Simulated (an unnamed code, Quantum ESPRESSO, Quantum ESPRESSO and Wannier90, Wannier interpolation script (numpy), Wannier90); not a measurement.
**MnAs: anomalous Hall and Nernst conductivities from Wannier functions**

Wanted: a Wannier model of MnAs with spin–orbit coupling, checked against the run, and its Hall response.

Main program and level: Quantum ESPRESSO and Wannier90; PBE, plane waves, spinors with spin–orbit coupling; Wannier interpolation.

Most raw output is cut from this account.

The database entry behind the starting cell differs from later determinations by our own check (0.1 to 0.3 % short, probably kX units), so it need not match the best structure at ambient conditions.

## (1) The starting structure

It takes space group P6_3/mmc (No. 194, hexagonal). The conventional cell has a = 3.710 Å, b = 3.710 Å, c = 5.691 Å, α = 90.00°, β = 90.00°, γ = 120.00°. Nearest to Mn lie 6 As at 2.57 Å and 2 Mn at 2.85 Å. Nearest to As lie 6 Mn at 2.57 Å. Farther neighbours are not listed.

As a file:

```cif
data_structure
_symmetry_space_group_name_H-M 'P6_3/mmc'
_symmetry_Int_Tables_number 194
_cell_length_a 3.7100
_cell_length_b 3.7100
_cell_length_c 5.6910
_cell_angle_alpha 90.000
_cell_angle_beta 90.000
_cell_angle_gamma 120.000
_cell_volume 67.84
loop_
_atom_site_label
_atom_site_type_symbol
_atom_site_symmetry_multiplicity
_atom_site_Wyckoff_symbol
_atom_site_fract_x
_atom_site_fract_y
_atom_site_fract_z
_atom_site_occupancy
Mn1 Mn 2 a 0.00000 0.00000 0.00000 1
As1 As 2 c 0.33333 0.66667 0.25000 1
```

The cell is taken from the Crystallography Open Database. 

## (2) Self-consistent run

Without spin–orbit coupling the anomalous Hall conductivity of a collinear magnet vanishes, so the run uses two-component states. It also sets the energy scale for the windows of the Wannier step. With the coupling on, the direction of the moments lowers the symmetry and decides which components may be finite.

Starting order: parallel moments, majority spin along (0.00, 0.00, 1.00).

scf.in reads:

```
&control
  calculation = 'scf', prefix = 'w', outdir = './tmp', pseudo_dir = './pseudo'
/
&system
  ibrav = 0, nat = 4, ntyp = 2
  ecutwfc = 82
  occupations = 'smearing', smearing = 'fd', degauss = 0.003675
  nbnd = 91
  noncolin = .true., lspinorb = .true.
  starting_magnetization(1) = 0.350, angle1(1) = 0.0000, angle2(1) = 0.0000
/
&electrons
  conv_thr = 1e-09, mixing_beta = 0.4, mixing_mode = 'plain', electron_maxstep = 100
/
CELL_PARAMETERS angstrom
 3.71000000 0.00000000 0.00000000
 -1.85500000 3.21295425 0.00000000
 0.00000000 0.00000000 5.69100000
ATOMIC_SPECIES
 Mn 1.0 Mn.upf
 As 1.0 As.upf
ATOMIC_POSITIONS crystal
 Mn 0.00000000 0.00000000 0.00000000
 Mn 0.00000000 0.00000000 0.50000000
 As 0.33333333 0.66666667 0.25000000
 As 0.66666667 0.33333333 0.75000000
K_POINTS automatic
 7 7 4 0 0 0
```

Run with:

```
OMP_NUM_THREADS=1 mpirun -n 4 pw.x -nk 4 -in scf.in > scf.out
```

The job ended after 2.2 min (4 MPI ranks of Arm Neoverse V2, shared host; 8.9 min of CPU time).

Numbers from this step:

```yaml
fermi_energy: 13.54 eV
magnetization: 0, 0, 6.43 μB
absolute_magnetization: 7.23 μB
```

Spin moment in the sphere by atom:

```tsv
atom	x (μB)	y (μB)	z (μB)	size
Mn1	0.00	0.00	3.24	3.24
Mn2	0.00	0.00	3.24	3.24
As3	0.00	0.00	-0.13	0.13
As4	0.00	0.00	-0.13	0.13
```

The run ends ferromagnetic, in the typed pattern.

## (3) Reference path

A path that lies mostly off the mesh serves as the test of the interpolation.

bands.in reads:

```
&control
  calculation = 'bands', prefix = 'w', outdir = './tmp', pseudo_dir = './pseudo', verbosity = 'low'
/
&system
  ibrav = 0, nat = 4, ntyp = 2
  ecutwfc = 82
  occupations = 'smearing', smearing = 'fd', degauss = 0.003675
  nbnd = 91
  noncolin = .true., lspinorb = .true.
  starting_magnetization(1) = 0.350, angle1(1) = 0.0000, angle2(1) = 0.0000
/
&electrons
  conv_thr = 1e-09, mixing_beta = 0.4, mixing_mode = 'plain', electron_maxstep = 100, diago_full_acc = .true.
/
CELL_PARAMETERS angstrom
 3.71000000 0.00000000 0.00000000
 -1.85500000 3.21295425 0.00000000
 0.00000000 0.00000000 5.69100000
ATOMIC_SPECIES
 Mn 1.0 Mn.upf
 As 1.0 As.upf
ATOMIC_POSITIONS crystal
 Mn 0.00000000 0.00000000 0.00000000
 Mn 0.00000000 0.00000000 0.50000000
 As 0.33333333 0.66666667 0.25000000
 As 0.66666667 0.33333333 0.75000000
K_POINTS crystal_b
6
 0.00000000 0.00000000 0.00000000 10
 0.50000000 -0.00000000 0.00000000 10
 0.33333333 0.33333333 0.00000000 10
 0.00000000 0.00000000 0.00000000 10
 0.00000000 0.00000000 0.50000000 10
 0.50000000 -0.00000000 0.50000000 10
```

Run with:

```
OMP_NUM_THREADS=1 mpirun -n 4 pw.x -nk 4 -in bands.in > bands.out
```

It took 3.8 min on 4 MPI ranks.

## (4) States on the Wannier mesh

This interface needs every point of a uniform mesh, without symmetry, and many empty states for the outer window.

nscf.in reads:

```
&control
  calculation = 'nscf', prefix = 'w', outdir = './tmp', pseudo_dir = './pseudo', verbosity = 'low'
/
&system
  ibrav = 0, nat = 4, ntyp = 2
  ecutwfc = 82
  occupations = 'smearing', smearing = 'fd', degauss = 0.003675
  nbnd = 142
  noncolin = .true., lspinorb = .true.
  starting_magnetization(1) = 0.350, angle1(1) = 0.0000, angle2(1) = 0.0000
  nosym = .true., noinv = .true.
/
&electrons
  conv_thr = 1e-09, mixing_beta = 0.4, mixing_mode = 'plain', electron_maxstep = 100, diago_full_acc = .true.
/
CELL_PARAMETERS angstrom
 3.71000000 0.00000000 0.00000000
 -1.85500000 3.21295425 0.00000000
 0.00000000 0.00000000 5.69100000
ATOMIC_SPECIES
 Mn 1.0 Mn.upf
 As 1.0 As.upf
ATOMIC_POSITIONS crystal
 Mn 0.00000000 0.00000000 0.00000000
 Mn 0.00000000 0.00000000 0.50000000
 As 0.33333333 0.66666667 0.25000000
 As 0.66666667 0.33333333 0.75000000
K_POINTS crystal
48
 0.0000000000 0.0000000000 0.0000000000 0.02083333
 0.0000000000 0.0000000000 0.3333333333 0.02083333
 0.0000000000 0.0000000000 0.6666666667 0.02083333
 ... (the rest of the uniform mesh)
```

Run with:

```
OMP_NUM_THREADS=1 mpirun -n 4 pw.x -nk 4 -in nscf.in > nscf.out
```

The job ended after 5.7 min (4 MPI ranks; 23 min of CPU time).

## (5) Overlaps, projections and spin matrices

Overlaps between neighbouring points give spreads and the position operator; the spin matrices serve the spin current.

pw2wan.in reads:

```
&inputpp
  outdir = './tmp', prefix = 'w', seedname = 'w'
  write_mmn = .true., write_amn = .true., write_spn = .true., spn_formatted = .true.
/
```

Run with:

```
OMP_NUM_THREADS=1 mpirun -n 4 pw2wannier90.x -in pw2wan.in > pw2wannier90.out
```

The job ended after 57 s (4 MPI ranks).

## (6) Wannier90

The subspace is chosen for smoothness across the zone with the frozen states kept; with no localisation steps the functions are the projections of the trial orbitals on that subspace.

w.win reads:

```
num_wann = 52
num_bands = 106
exclude_bands = 1-36
dis_win_max = 44.14
dis_froz_max = 16.54
dis_num_iter = 40
dis_conv_tol = 1e-7
dis_mix_ratio = 0.8
num_iter = 0
conv_tol = 1e-6
conv_window = 4
num_print_cycles = 50
guiding_centres = true
spinors = true
spn_formatted = true
write_u_matrices = true
begin projections
f=0.000000,0.000000,0.000000:s;p;d
f=0.000000,0.000000,0.500000:s;p;d
f=0.333333,0.666667,0.250000:s;p
f=0.666667,0.333333,0.750000:s;p
end projections
begin unit_cell_cart
ang
 3.71000000 0.00000000 0.00000000
 -1.85500000 3.21295425 0.00000000
 0.00000000 0.00000000 5.69100000
end unit_cell_cart
begin atoms_frac
Mn 0.00000000 0.00000000 0.00000000
Mn 0.00000000 0.00000000 0.50000000
As 0.33333333 0.66666667 0.25000000
As 0.66666667 0.33333333 0.75000000
end atoms_frac
mp_grid = 4 4 3
begin kpoints
 0.0000000000 0.0000000000 0.0000000000
 0.0000000000 0.0000000000 0.3333333333
 0.0000000000 0.0000000000 0.6666666667
 ... (the rest of the uniform mesh)
end kpoints
```

Run with:

```
OMP_NUM_THREADS=1 mpirun -n 4 wannier90.x w > wannier90.out
```

Wannier90's subspace iteration was stopped at its cap, which is common practice; the check of the interpolation is the first test of the model.

Numbers from this step:

```
gauge-invariant spread : 41.81 Å²
diagonal spread        : 0.006796 Å²
off-diagonal spread    : 28.38 Å²
total spread           : 70.20 Å²
```

## (7) Check of the interpolation

Before any sum the model is held against the path.

w.win reads:

```
(the same file with)
geninterp = true
```

Run with:

```
OMP_NUM_THREADS=1 postw90.x w > geninterp.out
```

Wannier model against the run's bands. Electronic bands along the path, in eV, zero at the Fermi level; # counts the bands kept:

```tsv
point	#17	#18	#19	#20	#21	#22	#23	#24
Γ	-0.07	0.04	0.10	0.29	0.35	0.58	0.64	1.31
halfway	-1.47	-0.96	-0.83	-0.62	0.38	0.40	0.80	1.14
M	-2.10	-2.06	-1.79	-1.29	-0.72	0.73	0.81	0.85
halfway	-2.14	-1.81	-1.75	-0.32	-0.23	0.65	0.81	0.86
K	-2.20	-1.81	-0.64	-0.62	0.02	0.03	0.04	0.71
halfway	-1.80	-1.16	-0.87	-0.61	0.52	0.95	1.13	1.19
Γ	-0.07	0.04	0.10	0.29	0.35	0.58	0.64	1.31
halfway	-0.94	0.08	0.08	0.15	0.47	0.90	0.90	0.96
A	-1.14	-1.14	0.48	0.48	0.48	0.48	0.78	0.78
halfway	-0.93	-0.93	0.03	0.03	0.24	0.24	0.62	0.62
L	-2.08	-2.08	-0.04	-0.04	0.36	0.36	1.03	1.03
```

The same for DFT:

```tsv
point	#17	#18	#19	#20	#21	#22	#23	#24
Γ	-0.07	0.04	0.10	0.29	0.35	0.58	0.64	1.31
M	-2.10	-2.06	-1.79	-1.29	-0.72	0.73	0.81	0.85
K	-2.20	-1.82	-0.59	-0.56	0.03	0.13	0.14	0.72
Γ	-0.07	0.04	0.10	0.29	0.35	0.58	0.64	1.31
A	-1.14	-1.14	0.48	0.48	0.48	0.48	0.77	0.77
L	-2.08	-2.08	-0.03	-0.03	0.37	0.37	1.03	1.03
```

This step gave:

```yaml
miss_along_the_path_near_the_fermi_energy_r_m_s: 0.0148 eV
miss_along_the_path_near_the_fermi_energy_largest: 0.099 eV
```

## (8) Hall conductivity by postw90

postw90 sums the same curvature point by point at zero temperature, here on a coarse mesh as a check of size and sign.

w.win reads:

```
(the same file with)
berry = true
berry_task = ahc
berry_kmesh = 16 16 12
fermi_energy_min = 12.5370
fermi_energy_max = 14.5370
fermi_energy_step = 0.1
```

Run with:

```
OMP_NUM_THREADS=1 mpirun -n 4 postw90.x w > ahc.out
```

T = 0 K, mesh [16, 16, 12]. Anomalous Hall conductivity, xy against shift of the Fermi energy, zero at the Fermi energy typed for the model:

```tsv
shift of the Fermi energy (eV)	anomalous Hall conductivity, xy (S/cm)
-1.000	-465
-0.900	-278
-0.800	-410
-0.700	-285
-0.600	-188
-0.500	-237
-0.400	-234
-0.300	-499
-0.200	-329
-0.100	-649
0.000	-1283
0.100	-334
0.200	-1514
0.300	-27.2
0.400	-608
0.500	-320
0.600	-164
0.700	2775
0.800	3085
0.900	-2468
1.000	-2467
```

The scan is centred on the Fermi energy typed for the model. At zero temperature and on this coarse mesh it is a rough check: at zero shift it gives (1, 2, -1283) S/cm, and the dense sum at 300 K, made further on, gives (0, 0, -658) at a Fermi energy moved by -19 meV. The two lie far apart, so the check confirms nothing.

## (9) Sums over the zone

Now the model is summed over the zone. Several meshes show the convergence; the finer ones use the symmetry of the state to skip equivalent points.

A script takes Wannier90's subspace and gauge as they are, with no iterations of its own, and reads the exact spin matrices. Pairs of states closer than 0.02 eV are damped in the spin and orbital sums (the key broadening serves the optics alone). Meshes are rounded to multiples of the Wannier mesh, and the results are averaged over the point group, which imposes its zeros and equalities. The key l_leaves_out drops the listed p shells from the orbital operator. Vectors are given as (σ_yz, σ_zx, σ_xy). The axis is that of the majority spin, which the programs print as a positive magnetization (up less down electrons); the magnetic moment of electrons points against their spin, so papers that count along it give the other sign.

berry.in reads:

```
seed = w
model = wannier90
reduce_mesh = true
fermi_energy = 13.53704
temperature = 300
threads = 4
electrons = 24
moments = 0.000 -0.000 3.244  -0.000 0.000 3.244  -0.000 0.000 -0.130  0.000 -0.000 -0.130
meshes = 28 28 21  60 60 45  88 88 66
outer_window = 0.1 44.14
frozen_window = 0.1 16.54
l_leaves_out = 2 5  # p shells of the metals
broadening = 0.2
plane = -0.0 -0.5 -0.5  0 1 0  0 0 1
plane_points = 61
node_window = 0.2
node_mesh = 10
```

Run with:

```
python berry.py berry.in
```

The model follows the run's bands within 1.5 eV of the Fermi energy to 15 meV r.m.s. and 99 meV at worst, inside the 50 and 400 meV that were set as limits.

On the meshes from coarse to fine the Hall conductivity along the spin axis at 300 K reads -576, -881 and -658 S/cm. The last step changes it by about 34 %, so the sum is not converged.

On the meshes from coarse to fine the spin Hall component z:xy at 300 K reads -26, 3 and -7 (hbar/e) S/cm. The value is small, and the last step changes it by about 10.

T = 300 K, mesh [88, 88, 66]. Anomalous Hall conductivity, xy against shift of the Fermi energy, zero at the neutral filling:

```tsv
shift of the Fermi energy (eV)	anomalous Hall conductivity, xy (S/cm)
-1.50	-150
-1.35	-170
-1.20	-246
-1.05	-404
-0.95	-678
-0.80	-641
-0.65	-432
-0.50	-251
-0.35	-97.2
-0.20	-308
-0.05	-475
0.00	-658
0.05	-778
0.20	-680
0.35	-463
0.50	-470
0.65	-0.4
0.80	-278
0.95	-1284
1.05	-1213
1.20	107
1.35	-115
1.50	-333
```

T = 300 K, mesh [88, 88, 66]. The spin Hall conductivity, z:xy by shift of the Fermi energy, zero at the neutral filling:

shift of the Fermi energy (eV), spin Hall conductivity, z:xy ((hbar/e) S/cm) and a bar from the least value:
```
    -1.50        130 #####################
    -1.35        132 #####################
    -1.20        150 ######################
    -1.05        214 #########################
    -0.95        336 ##############################
    -0.80        275 ###########################
    -0.65        137 #####################
    -0.50         98 ###################
    -0.35         56 ##################
    -0.20         73 ##################
    -0.05         10 ################
     0.00         -7 ###############
     0.05          0 ###############
     0.20         60 ##################
     0.35         -1 ###############
     0.50       -177 #######
     0.65       -339 
     0.80       -156 ########
     0.95       -183 #######
     1.05       -193 ######
     1.20        280 ###########################
     1.35        240 ##########################
     1.50        282 ############################
```

Sign(Ω) log10(1 + |Ω|/Å²), Ω along z of the filled states over k along [0.0, 1.0, 0.0] and k along [0.0, 0.0, 1.0].

Ten even steps from '0' (-0.79) to '9' (1.65), each cell a mean:
```
333333344433333333334443333333
333333334433333333334433333333
344556444433333333334444655443
334545443212333333212344545433
333333343420022220024343333333
333333356544444444445653333333
333333356556554455655653333333
333333335567674476765533333333
333333324467795597764423333333
333333233467894498764332333333
333333333457990099754333333333
333333333457990099754333333333
333333233467894498764332333333
333333324467795597764423333333
333333335567674476765533333333
333333356556554455655653333333
333333356544444444445653333333
333333343420022220024343333333
334545443212333333212344545433
344556444433333333334444655443
333333334433333333334433333333
333333344433333333334443333333
```
Columns: k along [0.0, 1.0, 0.0] from -0.5 to 0.5; rows upwards: k along [0.0, 0.0, 1.0] from -0.5 to 0.5.

Touching points found near the Fermi energy:

```tsv
k1	k2	k3	lower band of the model	E - EF (eV)	Chern number (0: line or unresolved)
1.00e-4	1.00e-4	0.0521	22	-0.046	0
3.00e-4	-2.00e-4	-0.0521	22	-0.046	0
-0.3815	-0.3762	0	24	-0.064	0
0.4854	0.4854	-0.4687	24	0.103	0
4.00e-4	-2.00e-4	0.0469	20	-0.048	0
0.3918	0.0873	0.4684	24	-0.03	0
0.0873	0.3918	0.4684	24	-0.03	0
-0.3801	0.308	-0.5	23	0.01	0
0.308	-0.3801	-0.5	23	0.01	0
0.2443	0.373	0	24	-0.06	0
0.373	0.2443	0	24	-0.06	0
-0.2482	0.1849	0.5	25	0.168	0
0.1849	-0.2482	0.5	25	0.168	0
0.115	0.115	-0.3577	24	0.138	-1
0.4791	-0.0873	0.4684	24	-0.03	0
-0.0626	-0.3335	-0.4862	24	0.044	0
-0.3335	-0.0626	-0.4862	24	0.044	0
-0.2925	-0.3519	0	25	0.02	0
-0.3519	-0.2925	0	25	0.02	0
0.3562	0.3516	0	25	0.02	0
-0.0873	0.479	-0.4684	24	-0.03	0
0.479	-0.0873	-0.4684	24	-0.03	0
-0.479	0.3918	-0.4684	24	-0.03	0
0.3918	-0.479	-0.4684	24	-0.03	0
-0.1112	0.2224	0.246	24	0.124	0
0.2224	-0.1112	0.246	24	0.124	0
-0.2471	-0.3832	0	24	-0.054	0
-0.3832	-0.2471	0	24	-0.054	0
-0.1112	-0.1112	0.246	24	0.124	0
-0.4613	-0.4613	-0.4786	24	-0.011	0
-0.3918	0.4791	0.4684	24	-0.03	0
0.4791	-0.3918	0.4684	24	-0.03	0
-0.3738	-0.3738	0.051	25	0.004	0
-0.3738	-0.3738	-0.0511	25	0.004	0
0.1312	0.1312	0.3572	23	0.066	1
-0.479	0.3918	0.4684	24	-0.03	0
0.3918	-0.479	0.4684	24	-0.03	0
-0.26	-0.3597	0	24	-0.029	0
```

Lorentzian half width 0.2 eV; sound only where both levels lie in the frozen window. Table of interband conductivity by photon energy:

```tsv
photon energy (eV)	Re xx = Re yy (S/cm)	Re zz (S/cm)	Re xy (S/cm)	Im xy (S/cm)
0.0000	2667	3768	-316	0
0.2500	2665	3059	-269	-92
0.5000	3286	3577	-219	-129
0.7500	3973	3686	-176	-160
1.0000	4004	3562	-121	-156
1.2500	3746	3618	-107	-154
1.5000	3694	3732	-69	-171
1.7500	3799	3784	-18	-152
2.0000	3928	3710	3	-103
2.2500	4106	4333	-25	-64
2.5000	4303	4538	-58	-79
2.7500	4509	4372	-60	-97
3.0000	4747	4501	-72	-121
3.2500	5093	4742	-45	-163
3.5000	5405	5284	-7	-177
3.7500	5656	5823	34	-177
4.0000	5888	5919	68	-179
4.2500	5883	5866	130	-170
4.5000	5666	5712	194	-99
4.7500	5419	5600	183	4
5.0000	5165	5559	117	46
5.2500	4921	5847	69	53
5.5000	4381	5524	44	36
5.7500	3700	4410	27	31
6.0000	3228	3353	19	18
```

## (10) Spin Hall conductivity by postw90

postw90 gives one component by its own formula, as a check of size and sign.

w.win reads:

```
(the same file with)
berry = true
berry_task = shc
shc_method = qiao
berry_kmesh = 16 16 12
shc_alpha = 1
shc_beta = 2
shc_gamma = 3
kubo_adpt_smr = false
kubo_smr_fixed_en_width = 0.1
fermi_energy_min = 12.5370
fermi_energy_max = 14.5370
fermi_energy_step = 0.1
```

Run with:

```
OMP_NUM_THREADS=1 mpirun -n 4 postw90.x w > shc.out
```

T = 0 K, mesh [16, 16, 12]. Table of spin Hall conductivity, z:xy by shift of the Fermi energy, zero at the Fermi energy typed for the model:

```tsv
shift of the Fermi energy (eV)	spin Hall conductivity, z:xy ((hbar/e) S/cm)
-1.000	159
-0.900	152
-0.800	155
-0.700	92.7
-0.600	73.9
-0.500	96.9
-0.400	68
-0.300	88.1
-0.200	-3.9
-0.100	51.1
0.000	-18.4
0.100	4.1
0.200	126
0.300	12.7
0.400	-69.1
0.500	-83.7
0.600	-96.4
0.700	-535
0.800	30.4
0.900	-64.4
1.000	-150
```

The scan is centred on the Fermi energy typed for the model. At zero temperature and on this coarse mesh it is a rough check: at zero shift it gives -18.4, and the dense sum at 300 K gave -7.2 for this component. The two also damp close pairs of states differently (0.1 and 0.02 eV), which matters where spin–orbit splittings are that small.

## (11) Outcome

```
state                                                     : ferromagnetic
anomalous Hall conductivity at 300 K (yz, zx, xy)         : 0, 0, -658 S/cm
anomalous Nernst conductivity at 300 K                    : 0, 0, 2.4 A/(m K), in doubt
spin Hall conductivity z:xy (spin:current,field) at 300 K : -7 (hbar/e) S/cm
Wannier functions                                         : 52, miss along the path 15 meV r.m.s. near the Fermi energy
```

**Reading.** At 300 K the intrinsic Hall conductivity along the spin axis is -658 S/cm (in doubt, see below). The spin Hall conductivity z:xy is -7 (hbar/e) S/cm (in doubt, see below). Within ±1.0 eV this spin Hall component is largest in size, about -356, with the Fermi energy shifted by 0.70 eV, and it changes sign in that range; away from zero shift the mesh wasn't checked. In doubt: the Hall value (not converged in the mesh), the Nernst value (not converged in the mesh) and the spin Hall value (its sign changes between the meshes; on the coarsest mesh the averaging over the point group removed a part that isn't small against it). A shift of the Fermi energy by ±0.1 eV moves the largest component between -778 and -374 S/cm, so doping, disorder or another functional can change it much. The curvature is concentrated in small spots (up to 963 Å² on the map), which is why the sums need dense meshes. The search found 2 touching points with a Chern number within 0.2 eV of the Fermi energy; their charges sum to +0. In the results only the spin Hall component with the spin along the moments is given; where spin–orbit splittings are small, it also hangs on the damping of close pairs (0.02 eV here). Only the intrinsic part is computed; wherever there are carriers, scattering adds side-jump and skew parts of either sign. The typed magnetic state was kept; it was not shown to be the lowest, and a real sample may order otherwise.

[Logs and program files are shortened in this print: banners, set-up blocks, solver, clock and traceback lines can be left out without a mark of their own.]

[Logs are printed without paths, hosts, clocks, repeated set-up lines and the standing remarks that a program may print on its own settings, such as how far it seeks lower states.]

[Hosts, paths, dates, database ids (printed as entryN), source tags and the programs' standing remarks are cut or masked in the printed files.]

[Where a cell is said to come from a database of computed structures, the database is the Materials Project.]

[Lattice constants of own cells that a recipe calls measured were typed without a cited source.]

[This study's Quantum ESPRESSO runs used version 7.5.]
